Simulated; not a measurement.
# Levels of theory for the phonons of AgO (F-43m), part 2 of 3

Which level is worth its cost for the vibrations of AgO (F-43m)?

DFT PBEsol, scalar-relativistic, plane waves, PAW (the session's first sound run).

So far. Step 4 (Relaxing to small forces for the phonons): The forces vanish by symmetry and the pressure is -0.004 GPa, within the tolerances set. The cell now holds 15.15 Å³/atom.

## (5) Phonons at this level, cutoff 420 eV, level PBEsol, PAW

Phonons at the base level, against which the other rungs are read.

input.yaml

```yaml
crystal:
  lattice:
    - [0.0, 2.4744964041, 2.4744964041]
    - [2.4744964041, 0.0, 2.4744964041]
    - [2.4744964041, 2.4744964041, 0.0]
  atoms:
    - { symbol: Ag, position: [0.0, 0.0, 0.0] }
    - { symbol: O, position: [0.25, 0.25, 0.25] }
kpoints:
  mp_grid: { grid: [12, 12, 12] }
hamiltonian:
  xc: pbesol
scf:
  occupations: { method: methfessel_paxton, width: 0.15 }
output:
  eigenvalues: true
phonons:
  method: dfpt
  qmesh: [2, 2, 2]
  temperatures: { t_max: 1000, t_step: 50 }
  qpath:
    path:
      - [[0.0, 0.0, 0.0], [-0.5, -0.5, 0.0], [-0.375, -0.375, 0.25]]
      - [[-0.375, 0.0, 0.375], [0.0, 0.0, 0.0], [0.0, 0.0, 0.5], [-0.5, -0.25, 0.25], [-0.5, -0.5, 0.0]]
    npoints: 10
```

The run is started by

```
> dft run input.yaml --threads 4 --pin off --max-ram 7168MiB --backend cpu --events-out ev --progress --plain --runs-dir out
```

Numbers of over 12 decimals in the logs are rounded to 6 here.

Output:

```text
[...]
Crystal: 2 atoms, lattice volume = 30.303 Å³
Basis set: ecut = 420 eV, 609 PW (Γ), exchange–correlation on 48×48×48 points (8 copies of the dense FFT grid, shifted against one another)
Bands: 17, of which v1, the nominal top of the filled ones, is band 13 counted from 1 (12 counted from 0)
Symmetry: 24 space group operations
k-points: 72 of 1728 (time reversal used)
[...]
SCF iter   1: F=—  HF=-8080.087059 eV  |F-HF|=—  |Δ(HF+E_count)|=         —  Δρ=1.56e-2  dr2=6.37e-2  ethr=1.77e-3  ⟨swp⟩=4.7  Hψ=5240  notcnv=0
[...]
SCF iter   9: F=-8080.071817 eV  HF=-8080.071817 eV  |F-HF|=0.00e0  |Δ(HF+E_count)|=  1.27e-11  S|Δr|=    0.00e0  Δρ=3.25e-8  dr2=1.88e-13  ethr=1.00e-12  ⟨swp⟩=5.1  Hψ=4522  notcnv=0
SCF 1 converged in 9 iterations: F = -8080.071817 eV  dr2 = 1.88e-13
[...]
phonons: the bands overlap, so this run is a metal and interpolates without the dipole-dipole term. If the crystal is really an insulator or semiconductor, its LO-TO splitting is missing
NSCF: frozen V_eff on 72 k-points
[...]
DFPT response loops at q = (0, 0, 0) (fractional): preconditioner auto → Kerker (q_TF=auto, 2.642 Å⁻¹) (partly filled bands, converged f_vac=0.078); β = 1.00, the filter's whole step (`scf.mixing.beta` (0.50) is not read by the response loops under this deck's `scf.mixing.preconditioner`; to damp them name `kerker` or `kerker_dos`, under which they read `scf.mixing.beta`, and type it under 1.00, their step now; both keys bind the ground state too); Broyden in place of MSR1
[...]
SCF converged after 9 iterations
[...]
Free energy (F): -8080.071817 eV
[...]
Internal energy: -8080.070939 eV  (E = F + TS)
E sigma→0 (E₀):  -8080.071597 eV
Entropy (-TS):   -0.000878 eV (-0.439 meV/atom)
Fermi energy:    9.579118 eV
[...]
--- Band table (eV; the first three rows and the last of 72) ---
  k-point 0: bands = [... 9 lower, 6.5993, 9.8651, 10.4055, 10.4055, 10.4055, 23.2447, 23.2447, 23.2447]
  k-point 1: bands = [... 9 lower, 6.5907, 9.7403, 10.3647, 10.3647, 10.6054, 22.4788, 23.2980, 23.2980]
  k-point 2: bands = [... 9 lower, 6.5777, 9.3245, 10.2436, 10.2436, 11.2162, 20.9627, 23.3980, 23.3980]
  k-point 71: bands = [... 9 lower, 7.2229, 7.2776, 7.3431, 8.9703, 17.0780, 18.1793, 19.4834, 20.0517]
--- Phonons (Γ-DFPT): 2 representative perturbations + reference (Σ response iterations 8) ---
  ASR residual: 1.952e-5 → 0.000e0 eV/Å²; symmetrization residual: 5.221e-7 eV/Å²
  ASR residual per site (eV/Å²): 4.48e-6 1.95e-5
  Γ frequencies (cm⁻¹): 0.00 0.00 0.00 195.19 195.19 195.19
--- Phonons (arbitrary-q DFPT): 3 irreducible q on the 2×2×2 mesh ---
  q = [0.0000, 0.0000, 0.0000] (star 1, of the zone-centre solve; hermiticity 5.35e-7, symmetrization 3.83e-11): -0.00 0.00 0.00 195.19 195.19 195.19
  q = [0.0000, 0.0000, -0.5000] (star 4, 2 solved perturbations on 476 of 1728 k-point pairs; hermiticity 2.63e-4, symmetrization 7.25e-5): -38.77 -38.77 132.44 291.20 291.20 373.54
  q = [0.0000, -0.5000, -0.5000] (star 3, 4 solved perturbations in 886 linear systems a pass and spin channel, the states on 280 of 1728 k-point pairs; hermiticity 9.76e-7, symmetrization 5.55e-9): -57.16 -57.16 146.65 227.05 336.57 336.57
  sum rule: each row above includes the acoustic sum rule's correction from the zone centre's row sums; it moved no ω² by more than (0.58 cm⁻¹)²
  mesh force constants: q→R imaginary residual 2.43e-17; ASR residual 1.952e-5 → 0.000e0 eV/Å²; symmetrization residual 1.776e-15 eV/Å²
  interpolated dispersion: 62 rows × 6 modes
  density of states and harmonic sums: on the 22×22×22 q-mesh, interpolated from the force constants of a 2×2×2 supercell (no non-analytic term)
  largest difference from the sums on the solved wave vectors: F 1.64e-1 eV, S 2.21e-4 and C_V 5.76e-5 eV/K
  zero-point energy: 0.064355 eV/cell   skipped modes (ω ≤ 0): 501, of them read as no rigid motion or as one in doubt: 498 (1.457e0 modes/cell left out, lowest -66.14 cm⁻¹)   left out of the sums: 2.43e-1 of the cell's modes: C_V's classical limit lies that fraction below 3 k_B per atom; for a crystal, a wire or a layer, F and S can be off by more, and a phonons.interpolated_qmesh denser along its periods is the remedy for the sampling
```

The job ended after 28 s (4 threads of Arm Neoverse V2, shared host; peak memory 0.83 GiB; 1.8 min of CPU time).

Numbers from this step:

```
sum-rule residual before enforcement                    : 1.95e-5 eV/Å²
lowest frequency on the path                            : -66.22 cm⁻¹
point group                                             : -43m
highest frequency on the path or at a solved wavevector : 373.5 cm⁻¹
highest optical mode at the zone centre (no LO-TO term) : 195.2 cm⁻¹
lowest optical zone-centre mode                         : 195.2 cm⁻¹
lowest mode on the q mesh (acoustic modes at Γ apart)   : -57.16 cm⁻¹
```

Patterns of degenerate modes are one choice out of their space. The modes at Γ (shares of kinetic energy by element, %):

```tsv
mode	frequency (cm⁻¹)	symmetry	Ag %	O %
1	0.0	acoustic	87	13
2	0.0	acoustic	87	13
3	0.0	acoustic	87	13
4	195.2	T2	13	87
5	195.2	T2	13	87
6	195.2	T2	13	87
```

Displacements in mode 6 (195.2 cm⁻¹), the largest set to 1:
```
Ag1  0.03  0.08 -0.15
O2  -0.23 -0.52  1.00
```

Interpolated from a 2×2×2 q mesh, rough between the solved points. The phonon branches at the labelled points (cm⁻¹):

```tsv
point	branch 1	branch 2	branch 3	branch 4	branch 5	branch 6
Γ	0	0	0	195	195	195
halfway	-44	-44	104	230	290	290
X	-57	-57	147	227	337	337
halfway	-57	-45	142	242	333	340
U	-55	32	131	274	321	348
jump to K	-55	32	131	274	321	348
halfway	-40	26	94	250	292	308
Γ	0	0	0	195	195	195
halfway	-34	-34	88	249	249	300
L	-39	-39	132	291	291	374
halfway	-52	47	123	294	303	357
W	-66	67	124	291	312	348
halfway	-63	5	138	254	330	342
X	-57	-57	147	227	337	337
```

The phonon branches as a text plot (rows in cm⁻¹):

```
    364 |                                      ********
    346 |             *********               *        *********
    328 |        **********    *             *              *****
    309 |       *          ******                     ******
    291 |      *           **** **          *  *************
    273 |    **          **    * *         *  *             *
    254 |               *       * **        **               **
    236 |   *  *********         *        **                   **
    218 |  ****                   ***    **
    199 |***                        ******
    181 |
    163 |
    144 |         *******                                     ***
    126 |       **       ***                   ***************
    108 |      *            ****             **
     90 |    **                 **          *
     71 |   *                     **       *             ***
     53 |  *               *****          *           ***   *
     35 |                 *     *   *    *           *       *
     16 | *              *           *  *           *
     -2 |*                           ****
    -20 | **                     *****   **        *
    -39 |   *****      **      ***         ***********        *
    -57 |        **************                       ***********
         Γ           X  U|K            Γ         L        W     X
```

Acoustic zeros apart, the lowest mode solved is imaginary, 57.2i cm⁻¹, so the energy falls along it.

## (6) Relaxation at the next level, cutoff 420 eV, level LDA, PAW

LDA is the simplest rung. It overbinds, so a smaller cell is to be expected. The cell is relaxed at this level first, starting from the base cell; the level goes from PBEsol, PAW to LDA, PAW.

This step: DFT LDA, scalar-relativistic, plane waves, PAW.

input.yaml, the sections that differ from step 5:

```yaml
hamiltonian:
  xc: lda
output:
  forces: true
  stress: true
  eigenvalues: true
relax:
  adjacent_minimum: "off"
  f_tol: 0.001
  max_steps: 60
  cell: { stress_tol: 0.01 }
# crystal, kpoints, scf: as in step 5
# phonons: removed
```

Output:

```text
[...]
Crystal: 2 atoms, lattice volume = 30.303 Å³
Basis set: ecut = 420 eV, 609 PW (Γ)
Bands: 17, of which v1, the nominal top of the filled ones, is band 13 counted from 1 (12 counted from 0)
Symmetry: 24 space group operations
[...]
k-points: 72 of 1728 (time reversal used)
[...]
k-point 71: bands = [... 9 lower, 7.5217, 7.6815, 7.8085, 9.4497, 17.6350, 18.8348, 20.0096, 20.6814]
--- Relaxed structure (5 steps of the walk, 5 accepted, 2 SCFs on fresh bases) ---
[...]
cell:  # Å, volume = 29.0902 Å³
    - [0, 2.441026, 2.441026]
    - [2.441026, 0, 2.441026]
    - [2.441026, 2.441026, 0]
  atoms:
    - { symbol: Ag, position: [0, 0, 0] }
    - { symbol: O, position: [0.25, 0.25, 0.25] }
[key lines of the parts left out:]
SCF converged after 6 iterations
Free energy (F): -8010.339884 eV
Fermi energy:    10.074193 eV
P = ⅓ Tr σ = -0.0057 GPa (-0.057 kbar)
```

The job ended after 6.1 s (4 threads; peak memory 0.33 GiB; 22 s of CPU time).

Step by step:

```tsv
step	energy less that of the first step (eV)	largest force component (eV/Å)	pressure (GPa)	volume (Å³)
1	0.0000	0.0000	-4.63	30.30
2	-0.0208	0.0000	-0.74	29.30
3	-0.0218	0.0000	0.06	29.12
4	-0.0218	0.0000	0.00	29.13
5*	-0.0183	0.0000	-0.19	29.13
6	-0.0184	0.0000	0.00	29.09
7*	-0.0183	0.0000	-0.01	29.09
```

Relaxation steps marked * repeat the geometry before them on a plane-wave basis chosen anew for their cell, so energy and pressure can jump there.

The run keeps the 24 symmetry operations that it works with, so distortions that break them were not tested.

```tsv
conventional cell, symmetrised	before	after	change
a (Å)	4.949	4.882	-1.4 %
b (Å)	4.949	4.882	-1.4 %
c (Å)	4.949	4.882	-1.4 %
volume (Å³/atom)	15.15	14.55	-4.0 %
```

The relaxed structure:

```xyz
2
Lattice="0.0000 2.4410 2.4410 2.4410 0.0000 2.4410 2.4410 2.4410 0.0000" Properties=species:S:1:pos:R:3 pbc="T T T"
Ag    0.0000    0.0000    0.0000
O     1.2205    1.2205    1.2205
```

Numbers from this step:

| Property | Result |
| --- | --- |
| pressure | -0.005689 GPa |
| volume per atom | 14.55 Å³ |

The volume is 14.55 Å³/atom, -4.0 % against the base level.

The cell shrank by 4.0 % in volume.

## (7) Phonons at this level, cutoff 420 eV, level LDA, PAW

Phonons at this level's own cell.

input.yaml

```yaml
crystal:
  lattice:
    - [0.0, 2.4410257126, 2.4410257126]
    - [2.4410257126, 0.0, 2.4410257126]
    - [2.4410257126, 2.4410257126, 0.0]
  atoms:
    - { symbol: Ag, position: [0.0, 0.0, 0.0] }
    - { symbol: O, position: [0.25, 0.25, 0.25] }
kpoints:
  mp_grid: { grid: [12, 12, 12] }
hamiltonian:
  xc: lda
scf:
  occupations: { method: methfessel_paxton, width: 0.15 }
output:
  eigenvalues: true
phonons:
  method: dfpt
  qmesh: [2, 2, 2]
  temperatures: { t_max: 1000, t_step: 50 }
  qpath:
    path:
      - [[0.0, 0.0, 0.0], [-0.5, -0.5, 0.0], [-0.375, -0.375, 0.25]]
      - [[-0.375, 0.0, 0.375], [0.0, 0.0, 0.0], [0.0, 0.0, 0.5], [-0.5, -0.25, 0.25], [-0.5, -0.5, 0.0]]
    npoints: 10
```

Output:

```text
[...]
Crystal: 2 atoms, lattice volume = 29.090 Å³
Basis set: ecut = 420 eV, 537 PW (Γ), exchange–correlation on 48×48×48 points (8 copies of the dense FFT grid, shifted against one another)
Bands: 17, of which v1, the nominal top of the filled ones, is band 13 counted from 1 (12 counted from 0)
Symmetry: 24 space group operations
k-points: 72 of 1728 (time reversal used)
[...]
k-point 71: bands = [... 9 lower, 7.5217, 7.6815, 7.8085, 9.4497, 17.6350, 18.8348, 20.0096, 20.6814]
[...]
ASR residual: 4.082e-6 → 0.000e0 eV/Å²; symmetrization residual: 9.468e-7 eV/Å²
  ASR residual per site (eV/Å²): 1.07e-6 4.08e-6
  Γ frequencies (cm⁻¹): 0.00 0.00 0.00 224.32 224.32 224.32
--- Phonons (arbitrary-q DFPT): 3 irreducible q on the 2×2×2 mesh ---
[...]
interpolated dispersion: 62 rows × 6 modes
[...]
[key lines of the parts left out:]
SCF converged after 9 iterations
Free energy (F): -8010.339885 eV
Fermi energy:    10.074193 eV
```

It took 26 s on 4 threads; peak memory 0.79 GiB.

Patterns of degenerate modes are one choice out of their space. The modes at Γ (shares of kinetic energy by element, %):

```tsv
mode	frequency (cm⁻¹)	symmetry	Ag %	O %
1	0.0	acoustic	87	13
2	0.0	acoustic	87	13
3	0.0	acoustic	87	13
4	224.3	T2	13	87
5	224.3	T2	13	87
6	224.3	T2	13	87
```

The highest optical mode at the zone centre (no LO-TO term) is 224.3 cm⁻¹, +29.1 cm⁻¹ against the base run, at a volume -4.0 % from the base. Acoustic zeros apart, the lowest mode solved is imaginary, 65.0i cm⁻¹, so the energy falls along it.

## (8) Relaxation at the next level, cutoff 420 eV, level PBE, PAW

PBE is the common GGA; it tends to give cells a little large. The cell is relaxed at this level first, starting from the base cell; the level goes from PBEsol, PAW to PBE, PAW.

This step: DFT PBE, scalar-relativistic, plane waves, PAW.

input.yaml

```yaml
crystal:
  lattice:
    - [0.0, 2.4744964041, 2.4744964041]
    - [2.4744964041, 0.0, 2.4744964041]
    - [2.4744964041, 2.4744964041, 0.0]
  atoms:
    - { symbol: Ag, position: [0.0, 0.0, 0.0] }
    - { symbol: O, position: [0.25, 0.25, 0.25] }
kpoints:
  mp_grid: { grid: [12, 12, 12] }
hamiltonian:
  xc: pbe
scf:
  occupations: { method: methfessel_paxton, width: 0.15 }
output:
  forces: true
  stress: true
  eigenvalues: true
relax:
  adjacent_minimum: "off"
  f_tol: 0.001
  max_steps: 60
  cell: { stress_tol: 0.01 }
```

Output:

```text
[...]
Crystal: 2 atoms, lattice volume = 30.303 Å³
Basis set: ecut = 420 eV, 609 PW (Γ), exchange–correlation on 48×48×48 points (8 copies of the dense FFT grid, shifted against one another)
Bands: 17, of which v1, the nominal top of the filled ones, is band 13 counted from 1 (12 counted from 0)
Symmetry: 24 space group operations
[...]
k-points: 72 of 1728 (time reversal used)
[...]
k-point 71: bands = [... 9 lower, 6.5419, 6.5503, 6.6509, 8.1411, 16.2371, 17.0102, 18.6826, 19.0607]
--- Relaxed structure (6 steps of the walk, 6 accepted, 2 SCFs on fresh bases) ---
[...]
cell:  # Å, volume = 32.1144 Å³
    - [0, 2.522840, 2.522840]
    - [2.522840, 0, 2.522840]
    - [2.522840, 2.522840, 0]
  atoms:
    - { symbol: Ag, position: [0, 0, 0] }
    - { symbol: O, position: [0.25, 0.25, 0.25] }
[key lines of the parts left out:]
SCF converged after 7 iterations
Free energy (F): -8155.077395 eV
Fermi energy:    8.725662 eV
P = ⅓ Tr σ = 0.0046 GPa (0.046 kbar)
```

Elapsed: 7.3 s, on 4 threads; peak memory 0.34 GiB.

The steps of the relaxation:

```tsv
step	energy less that of the first step (eV)	largest force component (eV/Å)	pressure (GPa)	volume (Å³)
1	0.0000	0.0000	6.03	30.30
2	-0.0256	0.0000	1.18	31.64
3	-0.0261	0.0000	0.11	31.98
4	-0.0260	0.0000	0.00	32.02
5*	-0.0321	0.0000	0.27	32.02
6	-0.0320	0.0000	0.02	32.11
7	-0.0320	0.0000	0.00	32.11
8*	-0.0322	0.0000	0.00	32.11
```

Relaxation steps marked * repeat the geometry before them on a plane-wave basis chosen anew for their cell, so energy and pressure can jump there.

The run keeps the 24 symmetry operations that it works with, so distortions that break them were not tested.

```tsv
conventional cell, symmetrised	before	after	change
a (Å)	4.949	5.046	+2.0 %
b (Å)	4.949	5.046	+2.0 %
c (Å)	4.949	5.046	+2.0 %
volume (Å³/atom)	15.15	16.06	+6.0 %
```

The relaxed structure:

```xyz
2
Lattice="0.0000 2.5228 2.5228 2.5228 0.0000 2.5228 2.5228 2.5228 0.0000" Properties=species:S:1:pos:R:3 pbc="T T T"
Ag    0.0000    0.0000    0.0000
O     1.2614    1.2614    1.2614
```

The volume is 16.06 Å³/atom, +6.0 % against the base level.

The cell grew by 6.0 % in volume.

## (9) Phonons at this level, cutoff 420 eV, level PBE, PAW

Phonons at this level's own cell.

input.yaml

```yaml
crystal:
  lattice:
    - [0.0, 2.5228402806, 2.5228402806]
    - [2.5228402806, 0.0, 2.5228402806]
    - [2.5228402806, 2.5228402806, 0.0]
  atoms:
    - { symbol: Ag, position: [0.0, 0.0, 0.0] }
    - { symbol: O, position: [0.25, 0.25, 0.25] }
kpoints:
  mp_grid: { grid: [12, 12, 12] }
hamiltonian:
  xc: pbe
scf:
  occupations: { method: methfessel_paxton, width: 0.15 }
output:
  eigenvalues: true
phonons:
  method: dfpt
  qmesh: [2, 2, 2]
  temperatures: { t_max: 1000, t_step: 50 }
  qpath:
    path:
      - [[0.0, 0.0, 0.0], [-0.5, -0.5, 0.0], [-0.375, -0.375, 0.25]]
      - [[-0.375, 0.0, 0.375], [0.0, 0.0, 0.0], [0.0, 0.0, 0.5], [-0.5, -0.25, 0.25], [-0.5, -0.5, 0.0]]
    npoints: 10
```

Output:

```text
[...]
Crystal: 2 atoms, lattice volume = 32.114 Å³
Basis set: ecut = 420 eV, 609 PW (Γ), exchange–correlation on 48×48×48 points (8 copies of the dense FFT grid, shifted against one another)
Bands: 17, of which v1, the nominal top of the filled ones, is band 13 counted from 1 (12 counted from 0)
Symmetry: 24 space group operations
k-points: 72 of 1728 (time reversal used)
[...]
k-point 71: bands = [... 9 lower, 6.5419, 6.5503, 6.6509, 8.1411, 16.2371, 17.0102, 18.6826, 19.0607]
[...]
ASR residual: 6.689e-5 → 0.000e0 eV/Å²; symmetrization residual: 1.974e-6 eV/Å²
  ASR residual per site (eV/Å²): 6.69e-5 3.79e-5
  Γ frequencies (cm⁻¹): 0.00 0.00 0.00 160.68 160.68 160.68
--- Phonons (arbitrary-q DFPT): 3 irreducible q on the 2×2×2 mesh ---
[...]
interpolated dispersion: 62 rows × 6 modes
[...]
[key lines of the parts left out:]
SCF converged after 8 iterations
Free energy (F): -8155.077395 eV
Fermi energy:    8.725662 eV
```

Wall time 28 s (4 threads); peak memory 0.85 GiB; 1.8 min of CPU time.

Patterns of degenerate modes are one choice out of their space. Modes at Γ, with each element's share of the kinetic energy:

```tsv
mode	frequency (cm⁻¹)	symmetry	Ag %	O %
1	0.0	acoustic	87	13
2	0.0	acoustic	87	13
3	0.0	acoustic	87	13
4	160.7	T2	13	87
5	160.7	T2	13	87
6	160.7	T2	13	87
```

The highest optical mode at the zone centre (no LO-TO term) is 160.7 cm⁻¹, -34.5 cm⁻¹ against the base run, at a volume +6.0 % from the base. Acoustic zeros apart, the lowest mode solved is imaginary, 38.2i cm⁻¹, so the energy falls along it.

(Continued in part 3 of 3.)

[Logs are printed without paths, hosts, clocks, repeated set-up lines and the standing remarks that a program may print on its own settings, such as how far it seeks lower states.]

[Hosts, paths, dates, database ids (printed as entryN), source tags and the programs' standing remarks are cut or masked in the printed files.]
